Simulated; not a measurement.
**Glassy CaAl2SiO6 (130 atoms) under strain**

Aim: relax glassy CaAl2SiO6 (130 atoms), then change its volume and shape to read moduli from the stress.

Calculated with an electronic-structure code; Kohn-Sham DFT, PBE, PAW (set soft_2), plane waves.

## 1. The starting structure

The cell holds 130 atoms: 26 Al, 13 Ca, 78 O and 13 Si. Cell: a = 11.756 Å, b = 11.756 Å, c = 11.756 Å, α = 90.0°, β = 90.0°, γ = 90.0°. 130 atoms (26 Al, 13 Ca, 78 O, 13 Si) placed at random at 2.9 g/cm³, melted at 4500 K for 20 ps at fixed volume with the Morse and Coulomb pair potential with partial charges (Pedone, Malavasi, Menziani, Cormack and Segre, J. Phys. Chem. B 110, 11780 (2006)). Quenched from 4500 K to 300 K at 20 K/ps and fixed volume, held 5 ps.

Limits known from the start: The quench rate of 20 K/ps is orders of magnitude faster than experiment, which tends to freeze in extra defects. The starting topology of bonds comes from the classical model, and needn't be the one that DFT or experiment would give. The Brillouin zone is sampled at Γ only.

## 2. Single point at the start

The forces at the start show how far the geometry lies from a minimum of this functional.

input.yaml reads:

```yaml
crystal:
  lattice:
    - [11.7561, 0.0, 0.0]
    - [0.0, 11.7561, 0.0]
    - [0.0, 0.0, 11.7561]
  atoms:
    - { symbol: Al, position: [0.76571, 0.4467, 0.09415] }
    - { symbol: Al, position: [0.42123, 0.84362, 0.48376] }
    - { symbol: Al, position: [0.35658, 0.88318, 0.11] }
    - { symbol: Al, position: [0.2523, 0.11597, 0.24256] }
    - { symbol: Al, position: [0.01744, 0.32575, 0.16481] }
    - { symbol: Al, position: [0.20854, 0.75933, 0.91599] }
    - { symbol: Al, position: [0.44533, 0.09428, 0.40958] }
    - { symbol: Al, position: [0.07989, 0.55647, 0.23965] }
    - { symbol: Al, position: [0.76001, 0.31342, 0.6271] }
    - { symbol: Al, position: [0.19606, 0.52687, 0.8036] }
    - { symbol: Al, position: [0.55076, 0.0176, 0.17572] }
    - { symbol: Al, position: [0.17792, 0.52336, 0.02698] }
    - { symbol: Al, position: [0.24429, 0.52551, 0.4302] }
    - { symbol: Al, position: [0.45358, 0.36079, 0.39261] }
    - { symbol: Al, position: [0.22757, 0.76313, 0.30766] }
    - { symbol: Al, position: [0.50962, 0.01835, 0.65342] }
    - { symbol: Al, position: [0.77616, 0.99013, 0.40019] }
    - { symbol: Al, position: [0.07221, 0.87504, 0.77608] }
    - { symbol: Al, position: [0.26729, 0.38531, 0.22143] }
    - { symbol: Al, position: [0.58989, 0.49252, 0.55595] }
    - { symbol: Al, position: [0.75736, 0.02526, 0.64722] }
    - { symbol: Al, position: [0.37111, 0.85678, 0.78085] }
    - { symbol: Al, position: [0.91469, 0.84642, 0.57239] }
    - { symbol: Al, position: [0.10676, 0.27222, 0.9676] }
    - { symbol: Al, position: [0.80549, 0.90659, 0.16179] }
    - { symbol: Al, position: [0.48733, 0.66041, 0.92797] }
    - { symbol: Ca, position: [0.6362, 0.89979, 0.92035] }
    - { symbol: Ca, position: [0.97912, 0.16618, 0.64875] }
    - { symbol: Ca, position: [0.88128, 0.40712, 0.36777] }
    - { symbol: Ca, position: [0.8095, 0.17342, 0.14749] }
    - { symbol: Ca, position: [0.66992, 0.50992, 0.80678] }
    - { symbol: Ca, position: [0.19536, 0.26621, 0.50349] }
    [... 92 atom lines left out ...]
    - { symbol: Si, position: [0.0318, 0.46533, 0.59943] }
    - { symbol: Si, position: [0.8205, 0.62605, 0.54853] }
    - { symbol: Si, position: [0.471, 0.29046, 0.66832] }
    - { symbol: Si, position: [0.96708, 0.75653, 0.31156] }
    - { symbol: Si, position: [0.64556, 0.6904, 0.13119] }
    - { symbol: Si, position: [0.85219, 0.32966, 0.88092] }
kpoints:
  mp_grid: { grid: [1, 1, 1] }
hamiltonian:
  xc: pbe
scf:
  occupations: { method: fixed }
output:
  forces: true
```

Started as:

```console
$ dft run input.yaml --threads 4 --pin off --max-ram 8192MiB --backend cpu --events-out ev --progress --plain --runs-dir out
```

Numbers of over 12 decimals in the logs are rounded to 6 here.

Log:

```text
Engine: dft, aarch64-unknown-linux-gnu
Pseudopotentials: kind: paw
Pseudopotential: Al, paw, valence charge 3, recommended cutoff 420 eV (normal), Al.paw
Pseudopotential: Ca, paw, valence charge 10, recommended cutoff 420 eV (normal), Ca.paw
Pseudopotential: O, paw, valence charge 6, recommended cutoff 420 eV (normal), O.paw
Pseudopotential: Si, paw, valence charge 4, recommended cutoff 420 eV (normal), Si.paw
Functional definition: PBE
  parameter kappa = 0.804
  parameter beta = 0.066725
  exchange = pbe_x(kappa = kappa, mu = beta*pi^2/3)
  correlation = pbe_c(beta = beta)
Crystal: 130 atoms, lattice volume = 1624.762 Å³
Basis set: ecut = 420 eV, 31559 PW (Γ), exchange–correlation on 160×160×160 points (8 copies of the dense FFT grid, shifted against one another)
Bands: 494, of which v1, the nominal top of the filled ones, is band 364 counted from 1 (363 counted from 0)
Symmetry: 1 space group operations
Space group: P1 (ITA 1), of the structure as read, at distance tolerance 1.2e-4 Å
k-points: 1
Non-local potential: Al, projectors of the file, l = 0: 2, l = 1: 2, l = 2: 1
Non-local potential: Ca, projectors of the file, l = 0: 3, l = 1: 2, l = 2: 2
Non-local potential: O, projectors of the file, l = 0: 2, l = 1: 2, l = 2: 1
Non-local potential: Si, projectors of the file, l = 0: 2, l = 1: 2, l = 2: 2
PAW form: soft (Blöchl's): semilocal exchange-correlation on the pseudo side does not see the compensation charge
PAW one-centre angular grid: Al, 110 points (default); XC on 64 Gauss nodes
PAW one-centre angular grid: Ca, 110 points (default); XC on 64 Gauss nodes
PAW one-centre angular grid: O, 110 points (default); XC on 64 Gauss nodes
PAW one-centre angular grid: Si, 110 points (default); XC on 64 Gauss nodes
Initial density: superposition of atomic densities (neutral atoms: chi_scale 0, normalization atom), corrected by the library's trained network
Initial wavefunctions: pseudopotential atomic-orbital guess
Functional: x = pbe(κ = 0.804, μ = 0.219515), c = pbe(β = 0.066725)
SCF iter   1: F=—  HF=-90290.839405 eV  |F-HF|=—  |Δ(HF+E_count)|=         —  Δρ=2.19e-3  dr2=9.61e-2  ethr=1.77e-3  ⟨swp⟩=8.0  Hψ=1559  notcnv=0  defer=127
preconditioner: auto → Resta (q_TF=auto, 2.387 Å⁻¹)  ε∞=3.3  [insulator: Δε(μ)=3.453 eV  Ē_g=16.244 eV  n_scr=364 (ndim 8)  ℏωp=24.4 eV  f_vac=0.072  ε∞_Penn≈3.3]
SCF iter   2: F=—  HF=-90290.861600 eV  |F-HF|=—  |Δ(HF+E_count)|=   2.22e-2  Δρ=1.17e-3  dr2=2.22e-2  ethr=1.32e-5  ⟨swp⟩=4.0  Hψ=858  notcnv=0  defer=128
SCF iter   3: F=—  HF=-90290.865060 eV  |F-HF|=—  |Δ(HF+E_count)|=   3.46e-3  Δρ=5.13e-4  dr2=6.27e-3  ethr=3.05e-6  ⟨swp⟩=3.0  Hψ=613  notcnv=0  defer=112
automatic band count: iteration 3 solves 478 bands in place of 494: the levels show a gap, and the empty bands left out lie too high to hold charge; the band table lists the bands solved (type scf.n_extra_bands for more)
SCF iter   4: F=—  HF=-90290.865999 eV  |F-HF|=—  |Δ(HF+E_count)|=   9.39e-4  Δρ=1.70e-4  dr2=4.75e-4  ethr=8.62e-7  ⟨swp⟩=3.0  Hψ=612  notcnv=0  defer=112
SCF iter   5: F=—  HF=-90290.866025 eV  |F-HF|=—  |Δ(HF+E_count)|=   2.63e-5  Δρ=8.31e-5  dr2=1.11e-4  ethr=6.52e-8  ⟨swp⟩=2.0  Hψ=632  notcnv=0  defer=112
SCF iter   6: F=—  HF=-90290.866065 eV  |F-HF|=—  |Δ(HF+E_count)|=   3.97e-5  Δρ=5.05e-5  dr2=3.57e-5  ethr=1.53e-8  ⟨swp⟩=2.0  Hψ=677  notcnv=0  defer=112
SCF iter   7: F=—  HF=-90290.866832 eV  |F-HF|=—  |Δ(HF+E_count)|=   7.67e-4  Δρ=1.34e-5  dr2=2.70e-6  ethr=4.90e-9  ⟨swp⟩=2.0  Hψ=841  notcnv=0  defer=112
SCF iter   8: F=—  HF=-90290.866834 eV  |F-HF|=—  |Δ(HF+E_count)|=   2.18e-6  Δρ=9.14e-6  dr2=1.22e-6  ethr=3.71e-10  ⟨swp⟩=2.0  Hψ=677  notcnv=0  defer=112
SCF iter   9: F=-90290.866835 eV  HF=-90290.866835 eV  |F-HF|=3.66e-8  |Δ(HF+E_count)|=   2.69e-7  Δρ=2.41e-6  dr2=9.22e-8  ethr=1.37e-11  ⟨swp⟩=3.0  Hψ=1544  notcnv=0
SCF 1 converged in 9 iterations: F = -90290.866835 eV  dr2 = 9.22e-8
  greatest PAW one-centre occupation: 0.995 electrons in one spin orbital (limit 2), on the Ca atom at site 35 (counted from 0), in its partial waves of l = 0
SCF converged after 9 iterations
Free energy (F): -90290.866835 eV
Harris-Foulkes:  -90290.866835 eV  (|F-HF|=3.66e-8)
Internal energy: -90290.866835 eV  (E = F + TS)
E sigma→0 (E₀):  -90290.866835 eV
Fermi energy:    5.367966 eV
--- Per-component energies (eV) ---
  E_band       = -3102.807268
  E_kinetic    = 18817.432231
  E_local      = -44924.045388  (includes V_loc(G=0)·N_el)
  E_nonlocal   = 5157.308895
  E_hartree    = 16372.684837
  E_xc         = -9397.403280
  E_vxc        = -11069.763133  (∫ρ·V_xc dr)
  E_paw        = -42375.996907  (= ΣΔE_a)
  E_vpaw       = -3829.306533  (= ΣTr[D̂ρ^β])
  E_aug_tail   = 0.197865  (compensation charges beyond the density's cutoff)
  E_ewald      = -33941.045088
  E_smearing   = -0.000000  (= −TS)
  E_closure    = 0.000000  (closes the sum)
  Σ components = -90290.866835   (vs F -90290.866835, Δ=0.00e0)
--- Forces (eV/Å), atoms counted from 1 ---
  atom   1  Al     1.37448756    -0.69475944    -1.10816317
  atom   2  Al    -0.76864830     0.34409365     0.61283342
  atom   3  Al    -1.23219237     0.42405637    -0.17119614
  atom   4  Al    -0.25630281     2.93873951     0.42393544
  atom   5  Al     1.25927716    -0.48813084     0.45696085
  atom   6  Al     0.14932926     3.05307115    -1.17063217
  atom   7  Al     0.69644344    -1.09786998    -0.60705575
  atom   8  Al     2.31486667     0.47988639    -0.45263367
  atom   9  Al    -1.35657761    -1.40783616    -1.03107071
  atom  10  Al     1.78745908    -1.09755294    -2.00964781
  atom  11  Al     0.99990262     0.53956908     0.12929799
  atom  12  Al     0.46766111    -0.85795494     2.53574622
  atom  13  Al    -1.34837437     0.25495134     0.69136066
  atom  14  Al    -0.71166961    -1.67592556    -0.56356993
[...]
atom 129  Si     1.07312762    -0.28112035    -1.56679282
  atom 130  Si     0.52616640    -2.60316698     0.18991508
  max |Σ_I F_I| component: 2.56e-4 eV/Å
```

Wall time 16 s (4 threads of Arm Neoverse V2, shared host); peak memory 2.1 GiB.

The r.m.s. force at the start is 1.1 eV/Å.

## 3. Cell and atoms relaxed

Cell and atoms are freed together, to release stress as well as forces.

input.yaml reads:

```yaml
crystal:
  lattice:
    - [11.7561, 0.0, 0.0]
    - [0.0, 11.7561, 0.0]
    - [0.0, 0.0, 11.7561]
  atoms:
    [... the 130 atom lines of step 2 ...]
kpoints:
  mp_grid: { grid: [1, 1, 1] }
hamiltonian:
  xc: pbe
scf:
  occupations: { method: fixed }
output:
  forces: true
relax:
  f_tol: 0.05
  max_steps: 150
  cell: {}
```

Log:

```text
[...]
Crystal: 130 atoms, lattice volume = 1624.762 Å³
Basis set: ecut = 420 eV, 31559 PW (Γ), exchange–correlation on 160×160×160 points (8 copies of the dense FFT grid, shifted against one another)
Bands: 494, of which v1, the nominal top of the filled ones, is band 364 counted from 1 (363 counted from 0)
Symmetry: 1 space group operations
[...]
k-points: 1
[...]
SCF iter   1: F=—  HF=-90290.839409 eV  |F-HF|=—  |Δ(HF+E_count)|=         —  Δρ=2.19e-3  dr2=9.61e-2  ethr=1.77e-3  ⟨swp⟩=8.0  Hψ=1559  notcnv=0  defer=127
[...]
SCF iter   9: F=-90290.866835 eV  HF=-90290.866835 eV  |F-HF|=3.65e-8  |Δ(HF+E_count)|=   2.69e-7  Δρ=2.41e-6  dr2=9.22e-8  ethr=1.37e-11  ⟨swp⟩=3.0  Hψ=1544  notcnv=0
SCF 1 converged in 9 iterations: F = -90290.866835 eV  dr2 = 9.22e-8
[...]
relax step   1: F+E_penalty+E_count = -90290.86683473 eV  Δ(F+E_penalty+E_count) = +0.000e0 eV  max|allowed force component| = 3.719e0 eV/Å  Δτ_max = 0.0000 Å  P = +6.895 GPa  Ω = 1624.762 Å³  (9 SCF iters, dr2 threshold 1.00e-7 eV, accepted)
[... from here on, the SCF cycles and remarks between the steps are left out ...]
relax step   2: F+E_penalty+E_count = -90296.82485352 eV  Δ(F+E_penalty+E_count) = -5.958e0 eV  max|allowed force component| = 2.363e0 eV/Å  Δτ_max = 0.1979 Å  P = +3.769 GPa  Ω = 1641.399 Å³  energy of the carried Pulay correction = -6.186e-2 eV  (8 SCF iters, dr2 threshold 1.30e-5 eV, accepted)
relax step   3: F+E_penalty+E_count = -90299.88856444 eV  Δ(F+E_penalty+E_count) = -3.064e0 eV  max|allowed force component| = 8.118e-1 eV/Å  Δτ_max = 0.1958 Å  P = -0.173 GPa  Ω = 1670.792 Å³  energy of the carried Pulay correction = -1.696e-1 eV  (8 SCF iters, dr2 threshold 1.30e-5 eV, accepted)
relax step   4: F+E_penalty+E_count = -90300.62680467 eV  Δ(F+E_penalty+E_count) = -7.382e-1 eV  max|allowed force component| = 4.574e-1 eV/Å  Δτ_max = 0.2000 Å  P = -0.114 GPa  Ω = 1671.748 Å³  energy of the carried Pulay correction = -1.731e-1 eV  (7 SCF iters, dr2 threshold 1.30e-5 eV, accepted)
relax step   5: F+E_penalty+E_count = -90300.93205625 eV  Δ(F+E_penalty+E_count) = -3.053e-1 eV  max|allowed force component| = 5.433e-1 eV/Å  Δτ_max = 0.1726 Å  P = -0.227 GPa  Ω = 1677.444 Å³  energy of the carried Pulay correction = -1.937e-1 eV  (7 SCF iters, dr2 threshold 1.30e-5 eV, accepted)
relax step   6: F+E_penalty+E_count = -90301.29850126 eV  Δ(F+E_penalty+E_count) = -3.664e-1 eV  max|allowed force component| = 4.292e-1 eV/Å  Δτ_max = 0.2000 Å  P = +0.007 GPa  Ω = 1680.258 Å³  energy of the carried Pulay correction = -2.039e-1 eV  (7 SCF iters, dr2 threshold 1.30e-5 eV, accepted)
relax step   7: F+E_penalty+E_count = -90301.50064202 eV  Δ(F+E_penalty+E_count) = -2.021e-1 eV  max|allowed force component| = 2.868e-1 eV/Å  Δτ_max = 0.1950 Å  P = +0.033 GPa  Ω = 1684.803 Å³  energy of the carried Pulay correction = -2.203e-1 eV  (7 SCF iters, dr2 threshold 1.15e-5 eV, accepted)
relax step   8: F+E_penalty+E_count = -90301.66359442 eV  Δ(F+E_penalty+E_count) = -1.630e-1 eV  max|allowed force component| = 3.829e-1 eV/Å  Δτ_max = 0.2000 Å  P = +0.054 GPa  Ω = 1692.309 Å³  energy of the carried Pulay correction = -2.473e-1 eV  (9 SCF iters, dr2 threshold 5.14e-6 eV, accepted)
relax step   9: F+E_penalty+E_count = -90301.70978227 eV  Δ(F+E_penalty+E_count) = -4.619e-2 eV  max|allowed force component| = 3.247e-1 eV/Å  Δτ_max = 0.0772 Å  P = -0.187 GPa  Ω = 1695.674 Å³  energy of the carried Pulay correction = -2.594e-1 eV  (7 SCF iters, dr2 threshold 9.16e-6 eV, accepted)
relax step  10: F+E_penalty+E_count = -90301.79005969 eV  Δ(F+E_penalty+E_count) = -8.028e-2 eV  max|allowed force component| = 6.213e-1 eV/Å  Δτ_max = 0.2000 Å  P = +0.043 GPa  Ω = 1693.271 Å³  energy of the carried Pulay correction = -2.507e-1 eV  (8 SCF iters, dr2 threshold 6.59e-6 eV, accepted)
relax step  11: F+E_penalty+E_count = -90301.99249141 eV  Δ(F+E_penalty+E_count) = -2.024e-1 eV  max|allowed force component| = 2.817e-1 eV/Å  Δτ_max = 0.2000 Å  P = +0.011 GPa  Ω = 1693.241 Å³  energy of the carried Pulay correction = -2.506e-1 eV  (7 SCF iters, dr2 threshold 1.30e-5 eV, accepted)
relax step  12: F+E_penalty+E_count = -90302.13007497 eV  Δ(F+E_penalty+E_count) = -1.376e-1 eV  max|allowed force component| = 2.792e-1 eV/Å  Δτ_max = 0.2000 Å  P = +0.023 GPa  Ω = 1693.564 Å³  energy of the carried Pulay correction = -2.518e-1 eV  (8 SCF iters, dr2 threshold 4.96e-6 eV, accepted)
relax step  13: F+E_penalty+E_count = -90302.12309681 eV  Δ(F+E_penalty+E_count) = +6.978e-3 eV  max|allowed force component| = 7.129e-1 eV/Å  Δτ_max = 0.2000 Å  P = +0.081 GPa  Ω = 1698.144 Å³  energy of the carried Pulay correction = -2.682e-1 eV  (7 SCF iters, dr2 threshold 4.87e-6 eV, accepted)
relax step  14: F+E_penalty+E_count = -90302.17386731 eV  Δ(F+E_penalty+E_count) = -5.077e-2 eV  max|allowed force component| = 3.116e-1 eV/Å  Δτ_max = 0.0525 Å  P = -0.023 GPa  Ω = 1697.980 Å³  energy of the carried Pulay correction = -2.676e-1 eV  (7 SCF iters, dr2 threshold 1.30e-5 eV, accepted)
relax step  15: F+E_penalty+E_count = -90302.20283814 eV  Δ(F+E_penalty+E_count) = -2.897e-2 eV  max|allowed force component| = 1.578e-1 eV/Å  Δτ_max = 0.2000 Å  P = +0.005 GPa  Ω = 1702.310 Å³  energy of the carried Pulay correction = -2.831e-1 eV  (7 SCF iters, dr2 threshold 6.07e-6 eV, accepted)
relax step  16: F+E_penalty+E_count = -90302.20887529 eV  Δ(F+E_penalty+E_count) = -6.037e-3 eV  max|allowed force component| = 2.800e-1 eV/Å  Δτ_max = 0.0479 Å  P = +0.008 GPa  Ω = 1703.168 Å³  energy of the carried Pulay correction = -2.861e-1 eV  (7 SCF iters, dr2 threshold 1.56e-6 eV, accepted)
relax step  17: F+E_penalty+E_count = -90302.15900693 eV  Δ(F+E_penalty+E_count) = +4.987e-2 eV  max|allowed force component| = 2.211e-1 eV/Å  Δτ_max = 0.2000 Å  P = +0.004 GPa  Ω = 1705.116 Å³  energy of the carried Pulay correction = -2.931e-1 eV  (8 SCF iters, dr2 threshold 4.90e-6 eV, rejected (line search))
relax step  18: F+E_penalty+E_count = -90302.23179938 eV  Δ(F+E_penalty+E_count) = -2.292e-2 eV  max|allowed force component| = 7.115e-2 eV/Å  Δτ_max = 0.0813 Å  P = +0.018 GPa  Ω = 1704.012 Å³  energy of the carried Pulay correction = -2.891e-1 eV  (12 SCF iters, accepted)
relax step  19: F+E_penalty+E_count = -90302.22756171 eV  Δ(F+E_penalty+E_count) = +4.238e-3 eV  max|allowed force component| = 9.794e-2 eV/Å  Δτ_max = 0.1000 Å  P = +0.026 GPa  Ω = 1704.275 Å³  energy of the carried Pulay correction = -2.901e-1 eV  (9 SCF iters, dr2 threshold 3.16e-7 eV, rejected (line search))
relax step  20: F+E_penalty+E_count = -90302.23469070 eV  Δ(F+E_penalty+E_count) = -2.891e-3 eV  max|allowed force component| = 4.683e-2 eV/Å  Δτ_max = 0.0465 Å  P = -0.003 GPa  Ω = 1704.741 Å³  energy of the carried Pulay correction = -2.917e-1 eV  (12 SCF iters, accepted)
relax step  21: F+E_penalty+E_count = -90302.71244632 eV  Δ(F+E_penalty+E_count) = -4.778e-1 eV  max|allowed force component| = 4.681e-2 eV/Å  Δτ_max = 0.0000 Å  P = +0.437 GPa  Ω = 1704.741 Å³  stress off target by 7.24e-1 GPa  SCF on the basis re-selected at this cell (its energy is not comparable with the rows above)  (8 SCF iters)
relax step  22: F+E_penalty+E_count = -90302.69715417 eV  Δ(F+E_penalty+E_count) = +1.529e-2 eV  max|allowed force component| = 9.074e-2 eV/Å  Δτ_max = 0.0500 Å  P = -0.022 GPa  Ω = 1714.674 Å³  energy of the carried Pulay correction = -3.415e-2 eV  (8 SCF iters, dr2 threshold 1.31e-6 eV, accepted)
relax step  23: F+E_penalty+E_count = -90302.69515699 eV  Δ(F+E_penalty+E_count) = +1.997e-3 eV  max|allowed force component| = 1.038e-1 eV/Å  Δτ_max = 0.0750 Å  P = +0.030 GPa  Ω = 1715.813 Å³  energy of the carried Pulay correction = -3.818e-2 eV  (9 SCF iters, dr2 threshold 5.15e-7 eV, accepted)
relax step  24: F+E_penalty+E_count = -90302.70010539 eV  Δ(F+E_penalty+E_count) = -4.948e-3 eV  max|allowed force component| = 4.007e-2 eV/Å  Δτ_max = 0.0387 Å  P = -0.022 GPa  Ω = 1716.387 Å³  energy of the carried Pulay correction = -4.021e-2 eV  (7 SCF iters, dr2 threshold 6.73e-7 eV, accepted)
relax step  25: F+E_penalty+E_count = -90302.74325887 eV  Δ(F+E_penalty+E_count) = -4.315e-2 eV  max|allowed force component| = 4.009e-2 eV/Å  Δτ_max = 0.0000 Å  P = -0.005 GPa  Ω = 1716.387 Å³  stress off target by 2.82e-2 GPa  SCF on the basis re-selected at this cell (its energy is not comparable with the rows above)  (7 SCF iters)
[...]
SCF converged after 7 iterations
Free energy (F): -90302.743259 eV
[...]
Internal energy: -90302.743259 eV  (E = F + TS)
E sigma→0 (E₀):  -90302.743259 eV
Fermi energy:    4.430073 eV
[...]
Σ components = -90302.743259   (vs F -90302.743259, Δ=0.00e0)
--- Forces (eV/Å), atoms counted from 1 ---
  atom   1  Al    -0.00406860     0.00231483     0.00633564
  atom   2  Al     0.00226823     0.00918887    -0.01202722
  atom   3  Al    -0.00232303     0.00455391     0.00653799
  atom   4  Al     0.00000905     0.02610289     0.01624902
[...]
atom 130  Si     0.03740219     0.01725582     0.01140793
  max |Σ_I F_I| component: 2.31e-4 eV/Å
--- Stress (GPa, compression-positive) ---
       -0.014577      -0.000217      -0.018040
       -0.000222      -0.016302       0.012718
       -0.018040       0.012719       0.016908
  P = ⅓ Tr σ = -0.0047 GPa (-0.047 kbar)
--- Relaxed structure (23 steps of the walk, 21 accepted, 2 SCFs on fresh bases) ---
  F+E_penalty+E_count = -90302.74325887 eV   max|allowed force component| = 4.009e-2 eV/Å   (the final SCF, on the basis selected at the relaxed cell)
  cell:  # Å, volume = 1716.3870 Å³
    - [11.863291, -0.011918, -0.229231]
    - [-0.011918, 11.957075, 0.156574]
    - [-0.229231, 0.156574, 12.106477]
  atoms:
    - { symbol: Al, position: [0.774052, 0.446478, 0.079615] }
    - { symbol: Al, position: [0.441260, 0.851159, 0.484858] }
    - { symbol: Al, position: [0.341937, 0.895777, 0.114583] }
    - { symbol: Al, position: [0.236153, 0.117606, 0.257171] }
[...]
- { symbol: Si, position: [0.819684, 0.303168, 0.883380] }
```

Wall time 7 min (4 threads); peak memory 2.2 GiB; 27 min of CPU time.

The relaxation converged after 23 steps, with a largest force component of 0.040 eV/Å.

[end of part 1 of 4]

[Logs are printed without paths, hosts, clocks, repeated set-up lines and the standing remarks that a program may print on its own settings, such as how far it seeks lower states.]

[Hosts, paths, dates, database ids (printed as entryN), source tags and the programs' standing remarks are cut or masked in the printed files.]
